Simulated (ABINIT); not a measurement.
# A GW run on CaF2 (Fluorite) in ABINIT, with inputs changed

A base run on CaF2 (Fluorite), then changed inputs.

Program: ABINIT 10.8.3. Level of theory: PBE and many-body steps on it, plane waves. Results are calculated unless marked as measured.

**1. The starting structure**

Symmetry: Fm-3m, No. 225, cubic system. The conventional cell has a = 5.462 Å, b = 5.462 Å, c = 5.462 Å, α = 90.00°, β = 90.00°, γ = 90.00°. Nearest to Ca lie 8 F at 2.37 Å. Nearest to F lie 4 Ca at 2.37 Å. Farther neighbours and most contacts between anions are not listed.

The cell and positions come from the Crystallography Open Database and are kept as given unless a step says otherwise.

**2. Screening, 6×6×6 mesh, 133 bands, screening to 190.5 eV**

This step: ABINIT 10.8.3; RPA screening on PBE, plane waves, norm-conserving pseudopotentials.

The RPA dielectric matrix is built and inverted for each q.

run.abi reads:

```
acell 3*1.0 Angstrom
rprim 
  0.000000000000 2.731000000000 2.731000000000
  2.731000000000 0.000000000000 2.731000000000
  2.731000000000 2.731000000000 -0.000000000000
ntypat 2
znucl 20 9
natom 3
typat 1 2 2
xred 
  0.000000000000 0.000000000000 0.000000000000
  0.250000000000 0.250000000000 0.250000000000
  0.750000000000 0.750000000000 0.750000000000
pp_dirpath "pseudos"
pseudos "Ca.upf, F.upf"
ecut 36
ngkpt 6 6 6
nshiftk 1
shiftk 0 0 0
kptopt 1
chksymbreak 0
istwfk *1
occopt 1
irdwfk 1
optdriver 3
nband 133
ecuteps 7
inclvkb 2
awtr 1
symchi 1
indata_prefix "in"
outdata_prefix "out"
tmpdata_prefix "tmp"
```

Started as:

```console
$ OMP_NUM_THREADS=1 mpirun -n 4 abinit run.abi > log
```

Output:

```text
.Version 10.8.3 of ABINIT. v10.8.2 released Aug 2026.

 Symmetries : space group Fm -3 m (#225); Bravais cF (face-center cubic)
[... echo of the input left out ...]
== DATASET  1 ==================================================================
-   mpi_nproc: 4, omp_nthreads: 1 (-1 if OMP is not activated)

--- !DatasetInfo
iteration_state: {dtset: 1, }
dimensions: {natom: 3, nkpt: 16, mband: 133, nsppol: 1, nspinor: 1, nspden: 1, mpw: 2874, }
cutoff_energies: {ecut:  36.0, pawecutdg:  -1.0, }
electrons: {nelect:   2.40000000E+01, charge:   0.00000000E+00, occopt:   1.00000000E+00, tsmear:   1.00000000E-02, }

 SCREENING: Calculation of the susceptibility and dielectric matrices

 Based on a program developped by R.W. Godby, V. Olevano, G. Onida, and L. Reining.
 Incorporated in ABINIT by V. Olevano, G.-M. Rignanese, and M. Torrent.
.Using double precision arithmetic ; gwpc =  8

[... cell and pseudopotentials left out ...]
--------------------------------------------------------------------------------

 ==== K-mesh for the wavefunctions ====
 Number of points in the irreducible wedge :    16
[... list of points left out ...]
 Together with 48 symmetry operations and time-reversal symmetry
 yields   216 points in the full Brillouin Zone.

 ==== Q-mesh for the screening function ====
 Number of points in the irreducible wedge :    16
[... list of points left out ...]
 Together with 48 symmetry operations and time-reversal symmetry
 yields   216 points in the full Brillouin Zone.

 setmesh: FFT mesh size selected  =    30x   30x   30
          total number of points  =        27000

 vcoul_init : cutoff-mode = AUXILIARY_FUNCTION
 q-points for optical limit:   1
     1)      0.000010    0.000020    0.000030

- screening: taking advantage of time-reversal symmetry
- Maximum band index for partially occupied states nbvw = 12
- Remaining bands to be divided among processors   nbcw = 121
- Number of bands treated by each node ~30

 Number of electrons calculated from density =   24.0000; Expected =   24.0000
 average of density, n =  0.087301
 r_s =    1.3984
 omega_plasma =   28.5013 [eV]

 calculating chi0 at frequencies [eV] :
  1    0.000000E+00    0.000000E+00
  2    0.000000E+00    2.850135E+01

--------------------------------------------------------------------------------
  q-point number  1        q = ( 0.000000, 0.000000, 0.000000) [r.l.u.]
--------------------------------------------------------------------------------
[... chi0 elements left out ...]
 For q-point:  0.000010 0.000020 0.000030
  dielectric constant =   2.1793
  dielectric constant without local fields =   2.3639

  Average fulfillment of the sum rule on Im[epsilon] for q-point    1 :     68.27  [%]
[... wings left out ...]
  q-point number  2        q = ( 0.166667, 0.000000, 0.000000) [r.l.u.]
--------------------------------------------------------------------------------
[... chi0 elements left out ...]
  Average fulfillment of the sum rule on Im[epsilon] for q-point    2 :     79.61  [%]

 [... 14 further q-points ...]
```

Elapsed: 4.5 min, on 4 MPI ranks of Arm Neoverse V1, shared host; peak memory 1.7 GiB.

Numbers from this step:

```
ε∞ with local fields, on this mesh, along the program's q direction : 2.179
the same without local fields                                       : 2.364
plasma frequency                                                    : 28.50 eV
plane waves in the screening matrix                                 : 259
```

Local fields lower ε∞ by 8 %.

**3. Base**

The self-energy is evaluated for the states that the input lists, and the levels follow from it, in one-shot runs by the linearised quasiparticle equation.

This step: G0W0 on PBE, plane waves, norm-conserving pseudopotentials.

Changes to run.abi since step 2:

```diff
@@ -24,8 +24,17 @@
 irdwfk 1
-optdriver 3
+optdriver 4
 nband 133
+gwcalctyp 0
+ecutsigx 36
+symsigma 1
+nkptgw 2
+kptgw 
+  0.5000000000 0.5000000000 0.0000000000
+  0.0000000000 0.0000000000 0.0000000000
+bdgw 
+  10 14
+  10 15
 ecuteps 7
-inclvkb 2
-awtr 1
-symchi 1
+irdscr 1
+ppmodel 1
 indata_prefix "in"
```

Output:

```text
.Version 10.8.3 of ABINIT. v10.8.2 released Aug 2026.

 Symmetries : space group Fm -3 m (#225); Bravais cF (face-center cubic)
[... echo of the input left out ...]
== DATASET  1 ==================================================================
-   mpi_nproc: 4, omp_nthreads: 1 (-1 if OMP is not activated)

--- !DatasetInfo
iteration_state: {dtset: 1, }
dimensions: {natom: 3, nkpt: 16, mband: 133, nsppol: 1, nspinor: 1, nspden: 1, mpw: 2874, }
cutoff_energies: {ecut:  36.0, pawecutdg:  -1.0, }
electrons: {nelect:   2.40000000E+01, charge:   0.00000000E+00, occopt:   1.00000000E+00, tsmear:   1.00000000E-02, }

 SIGMA: Calculation of the GW corrections

 Based on a program developped by R.W. Godby, V. Olevano, G. Onida, and L. Reining.
 Incorporated in ABINIT by V. Olevano, G.-M. Rignanese, and M. Torrent.
.Using double precision arithmetic ; gwpc =  8

[... cell and pseudopotentials left out ...]
--------------------------------------------------------------------------------

 ==== K-mesh for the wavefunctions ====
 Number of points in the irreducible wedge :    16
[... list of points left out ...]
 Together with 48 symmetry operations and time-reversal symmetry
 yields   216 points in the full Brillouin Zone.

 ==== Q-mesh for screening function ====
 Number of points in the irreducible wedge :    16
[... list of points left out ...]
 Together with 48 symmetry operations and time-reversal symmetry
 yields   216 points in the full Brillouin Zone.

 vcoul_init : cutoff-mode = AUXILIARY_FUNCTION
 q-points for optical limit:   1
     1)      0.000010    0.000020    0.000030
 setmesh: FFT mesh size selected  =    40x   40x   40
          total number of points  =        64000

 Number of electrons calculated from density =   24.0000; Expected =   24.0000
 average of density, n =  0.087301
 r_s =    1.3984
 omega_plasma =   28.5013 [eV]

 === KS Band Gaps ===
  >>>> For spin  1
   Minimum direct gap =   7.5850 [eV], located at k-point      :   0.0000  0.0000  0.0000
   Fundamental gap    =   7.3322 [eV], Top of valence bands at :   0.5000  0.5000  0.0000
                                       Bottom of conduction at :   0.0000  0.0000  0.0000
 SIGMA fundamental parameters:
 PLASMON POLE MODEL  1
 number of plane-waves for SigmaX                 2741
 number of plane-waves for SigmaC and W            259
 number of plane-waves for wavefunctions          2741
 number of bands                                   133
 number of independent spin polarizations            1
 number of spinorial components                      1
 number of k-points in IBZ                          16
 number of q-points in IBZ                          16
 number of symmetry operations                      48
 number of k-points in BZ                          216
 number of q-points in BZ                          216
 number of frequencies for dSigma/dE                 9
 frequency step for dSigma/dE [eV]                0.25
 number of omega for Sigma on real axis              0
 max omega for Sigma on real axis  [eV]           0.00
 zcut for avoiding poles [eV]                     0.10

 EPSILON^-1 parameters (SCR file):
 dimension of the eps^-1 matrix on file            259
 dimension of the eps^-1 matrix used               259
 number of plane-waves for wavefunctions          2741
 number of bands                                   133
 number of q-points in IBZ                          16
 number of frequencies                               2
 number of real frequencies                          1
 number of imag frequencies                          1

 matrix elements of self-energy operator (all in [eV])

 Perturbative Calculation

--- !SelfEnergy_ee
iteration_state: {dtset: 1, }
kpoint     : [   0.500,    0.500,    0.000, ]
spin       : 1
KS_gap     :    8.145
QP_gap     :   12.498
Delta_QP_KS:    4.353
data: !SigmaeeData |
     Band     E0 <VxcDFT>   SigX SigC(E0)      Z dSigC/dE  Sig(E)    E-E0       E
       10   0.851 -22.573 -30.137   4.972   0.814  -0.228 -24.684  -2.112  -1.261
       11   0.851 -22.573 -30.137   4.972   0.814  -0.228 -24.684  -2.112  -1.261
       12   1.210 -23.182 -30.767   5.057   0.814  -0.229 -25.239  -2.057  -0.848
       13   9.354 -13.312  -7.386  -3.307   0.877  -0.141 -11.016   2.296  11.650
       14  10.751 -15.901  -8.408  -3.915   0.873  -0.146 -12.779   3.122  13.873

--- !SelfEnergy_ee
iteration_state: {dtset: 1, }
kpoint     : [   0.000,    0.000,    0.000, ]
spin       : 1
KS_gap     :    7.585
QP_gap     :   10.623
Delta_QP_KS:    3.038
data: !SigmaeeData |
     Band     E0 <VxcDFT>   SigX SigC(E0)      Z dSigC/dE  Sig(E)    E-E0       E
       10   0.957 -22.744 -30.353   4.999   0.814  -0.228 -24.870  -2.126  -1.169
       11   0.957 -22.744 -30.353   4.999   0.814  -0.228 -24.870  -2.126  -1.169
       12   0.957 -22.744 -30.353   4.999   0.814  -0.228 -24.870  -2.126  -1.169
       13   8.542  -9.286  -5.120  -3.141   0.890  -0.124  -8.373   0.912   9.454
       14  10.399 -14.763  -7.265  -3.970   0.875  -0.143 -11.677   3.086  13.485
       15  10.399 -14.763  -7.265  -3.970   0.875  -0.143 -11.677   3.086  13.485

== END DATASET(S) ==============================================================
================================================================================

 -outvars: echo values of variables after computation  --------
           etotal      0.0000000000E+00
            nband         133
             nkpt          16
          spgroup         225
 [... the other variables as echoed above ...]

 Calculation completed.
```

Elapsed: 31 s, on 4 MPI ranks; peak memory 1.7 GiB; 2.1 min of CPU time.

Numbers from this step:

```yaml
g0w0_gap_on_the_points_computed: 10.30 eV
starting_gap_on_the_mesh: 7.332 eV
k_of_the_valence_top: 0.5, 0.5, 0
k_of_the_conduction_bottom: 0, 0, 0
z_at_the_valence_top: 0.814
z_at_the_conduction_bottom: 0.89
least_direct_g0w0_gap_on_the_computed_points: 10.62 eV
```

The gap on the mesh goes from 7.33 eV to 10.30 eV, a correction of +2.97 eV.

**4. Coulomb singularity**

Changes to run.abi since step 3:

```diff
@@ -39,2 +39,3 @@
 ppmodel 1
+gw_icutcoul 0
 indata_prefix "in"
```

Output:

```text
.Version 10.8.3 of ABINIT. v10.8.2 released Aug 2026.

 Symmetries : space group Fm -3 m (#225); Bravais cF (face-center cubic)
[... echo of the input left out ...]
== DATASET  1 ==================================================================
-   mpi_nproc: 4, omp_nthreads: 1 (-1 if OMP is not activated)

--- !DatasetInfo
iteration_state: {dtset: 1, }
dimensions: {natom: 3, nkpt: 16, mband: 133, nsppol: 1, nspinor: 1, nspden: 1, mpw: 2874, }
cutoff_energies: {ecut:  36.0, pawecutdg:  -1.0, }
electrons: {nelect:   2.40000000E+01, charge:   0.00000000E+00, occopt:   1.00000000E+00, tsmear:   1.00000000E-02, }

 SIGMA: Calculation of the GW corrections

 Based on a program developped by R.W. Godby, V. Olevano, G. Onida, and L. Reining.
 Incorporated in ABINIT by V. Olevano, G.-M. Rignanese, and M. Torrent.
.Using double precision arithmetic ; gwpc =  8

[... cell and pseudopotentials left out ...]
--------------------------------------------------------------------------------

 ==== K-mesh for the wavefunctions ====
 Number of points in the irreducible wedge :    16
[... list of points left out ...]
 Together with 48 symmetry operations and time-reversal symmetry
 yields   216 points in the full Brillouin Zone.

 ==== Q-mesh for screening function ====
 Number of points in the irreducible wedge :    16
[... list of points left out ...]
 Together with 48 symmetry operations and time-reversal symmetry
 yields   216 points in the full Brillouin Zone.

 === Spherical cutoff ===

  Cutoff radius .........    24.2021 [Bohr]
  Volume of the sphere ..   59380.72 [Bohr^3]
 q-points for optical limit:   1
     1)      0.000010    0.000020    0.000030
 setmesh: FFT mesh size selected  =    40x   40x   40
          total number of points  =        64000

[...]
number of omega for Sigma on real axis              0
 max omega for Sigma on real axis  [eV]           0.00
 zcut for avoiding poles [eV]                     0.10

 EPSILON^-1 parameters (SCR file):
 dimension of the eps^-1 matrix on file            259
 dimension of the eps^-1 matrix used               259
 number of plane-waves for wavefunctions          2741
 number of bands                                   133
 number of q-points in IBZ                          16
 number of frequencies                               2
 number of real frequencies                          1
 number of imag frequencies                          1

 matrix elements of self-energy operator (all in [eV])

 Perturbative Calculation

--- !SelfEnergy_ee
iteration_state: {dtset: 1, }
kpoint     : [   0.500,    0.500,    0.000, ]
spin       : 1
KS_gap     :    8.145
QP_gap     :   12.755
Delta_QP_KS:    4.611
data: !SigmaeeData |
     Band     E0 <VxcDFT>   SigX SigC(E0)      Z dSigC/dE  Sig(E)    E-E0       E
       10   0.851 -22.573 -30.163   4.636   0.826  -0.210 -25.014  -2.441  -1.590
       11   0.851 -22.573 -30.163   4.636   0.826  -0.210 -25.014  -2.441  -1.590
       12   1.210 -23.182 -30.790   4.712   0.826  -0.210 -25.575  -2.393  -1.183
[...]
--- !SelfEnergy_ee
iteration_state: {dtset: 1, }
kpoint     : [   0.000,    0.000,    0.000, ]
spin       : 1
KS_gap     :    7.585
QP_gap     :   10.811
Delta_QP_KS:    3.226
data: !SigmaeeData |
     Band     E0 <VxcDFT>   SigX SigC(E0)      Z dSigC/dE  Sig(E)    E-E0       E
[...]
14  10.399 -14.763  -7.268  -3.951   0.877  -0.141 -11.657   3.106  13.506
       15  10.399 -14.763  -7.268  -3.951   0.877  -0.141 -11.657   3.106  13.506

== END DATASET(S) ==============================================================
================================================================================

 -outvars: echo values of variables after computation  --------
           etotal      0.0000000000E+00
            nband         133
             nkpt          16
          spgroup         225
 [... the other variables as echoed above ...]

 Calculation completed.
```

Wall time 31 s (4 MPI ranks); peak memory 1.7 GiB; 2.1 min of CPU time.

Numbers from this step:

```yaml
g0w0_gap_on_the_points_computed: 10.49 eV
starting_gap_on_the_mesh: 7.332 eV
k_of_the_valence_top: 0.5, 0.5, 0
k_of_the_conduction_bottom: 0, 0, 0
z_at_the_valence_top: 0.826
z_at_the_conduction_bottom: 0.89
least_direct_g0w0_gap_on_the_computed_points: 10.81 eV
```

Against G0W0 in ABINIT (6×6×6 mesh, 133 bands, screening to 190.5 eV, Godby-Needs plasmon pole), the gap moves by +0.191 eV.

**5. The runs together**

Times are wall times on 4 MPI ranks of Arm Neoverse V1, shared host, good to a factor of about two. A run's time includes the screening step that it read.

```
                run   mesh  bands  screening cutoff (eV)  DFT gap (eV)  gap on the mesh (eV)  direct (eV)  ε∞ used   time
               base  6×6×6    133                  190.5         7.332                10.302       10.623     2.18  5 min
Coulomb singularity  6×6×6    133                  190.5         7.332                10.493       10.811     2.18  5 min
```

**6. Outcome**

| Quantity | Value |
| --- | --- |
| base | 10.302 eV |
| Coulomb singularity | 10.493 eV |
| known limits | not at the basis limit |

In words: Coulomb singularity: +0.191 eV against base (keys changed: gw_icutcoul). Bands and cutoff are finite, so the gap is not at the basis limit. The miss can reach some tenths of an eV and take either sign; the mesh is an error of its own. In the G0W0 runs levels were corrected at 2 k points alone, so a gap called «on the mesh» is the least over those, and an edge elsewhere would be missed.

[Paths, hosts, dates, memory and timing lines, banners, echoed tables and standing remarks are left out of the program output.]

[Logs are printed without paths, hosts, clocks, repeated set-up lines and the standing remarks that a program may print on its own settings, such as how far it seeks lower states.]

[Runs of the session that timed out or met a known fault of the program may be left out.]

[Hosts, paths, dates, database ids (printed as entryN), source tags and the programs' standing remarks are cut or masked in the printed files.]

[G0W0 gaps are taken among the corrected bands and points alone; a level outside them can change the order at an edge.]

[Where the unnamed code stands beside ABINIT at settings called matched, ABINIT's density can come from a denser mesh and the files from another edition; pairs whose starting gaps differed by over 0.03 eV were left out, so agreement reads better than it is.]
